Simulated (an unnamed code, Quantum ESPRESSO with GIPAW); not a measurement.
# C_Q, η_Q and the second-order shift of 27Al in AlO(OH)

A plane-wave PAW calculation (PBEsol, the unnamed code) gives this electric field gradient, in 10²¹ V/m² and Cartesian axes, at one Al site of AlO(OH) (atom 1; AlO6; site symmetry 2/m):

```
      0.2533        0.3195        0.0000
      0.3195        0.4428        0.0000
      0.0000        0.0000       -0.6961
```

27Al has spin 5/2, Q = 0.1466 barn and |γ|/2π = 11.1031 MHz/T. The cell is the Pnnm form of a database entry, atoms relaxed, static and at 0 K. 

**Task.** Find C_Q, η_Q and ν_Q, and the shift and width of the central transition under fast MAS at 14.1 T and 20 T.

1. The tensor is symmetric and traceless. Its eigenvalues, ordered by size, are V_xx = 0.0148, V_yy = 0.6813 and V_zz = -0.6961.

2. η_Q = (V_xx − V_yy)/V_zz = 0.957.

3. C_Q = eQV_zz/h. One unit of 10²¹ V/m² with one barn gives 24.18 MHz, so C_Q = 24.18 × 0.1466 × −0.6961 = -2.468 MHz. A spectrum shows its size, not its sign.

4. ν_Q = 3C_Q/[2I(2I−1)] = 0.370 MHz in size, and P_Q = |C_Q|√(1 + η²/3) = 2.819 MHz.

5. The resonances lie at ν0 = 156.55 and 222.06 MHz, so ν_Q/ν0 is 0.002 at most and second order holds. The centre of gravity moves by δ_Q = −(3/40)(P_Q/ν0)² F × 10⁶ ppm, with F = [I(I+1) − 3/4]/[I²(2I−1)²] = 0.08: -1.95 ppm at 14.1 T and -0.967 ppm at 20 T.

6. Summing the second-order term over orientations gives a full width of 4.29 ppm (0.67 kHz) and 2.13 ppm (0.47 kHz). In ppm both fall as 1/B²: (14.1/20)² = 0.497. The spinning rate must pass the static width for this shape to show cleanly.

The run (unnamed code, SCF and fields at the nuclei, PBEsol, AlHO2, 8 atoms, k-mesh 4×4×6, cutoff 420 eV) took 0.55 s on 4 threads of Arm Neoverse V2, shared host.

[Banner, clock, file and message-heading lines were taken out of the pw.x and gipaw.x logs.]

[Logs are printed without paths, hosts, clocks, repeated set-up lines and the standing remarks that a program may print on its own settings, such as how far it seeks lower states.]

[Hosts, paths, dates, database ids (printed as entryN), source tags and the programs' standing remarks are cut or masked in the printed files.]

[This study's Quantum ESPRESSO runs used a patched development version (8.0dev).]
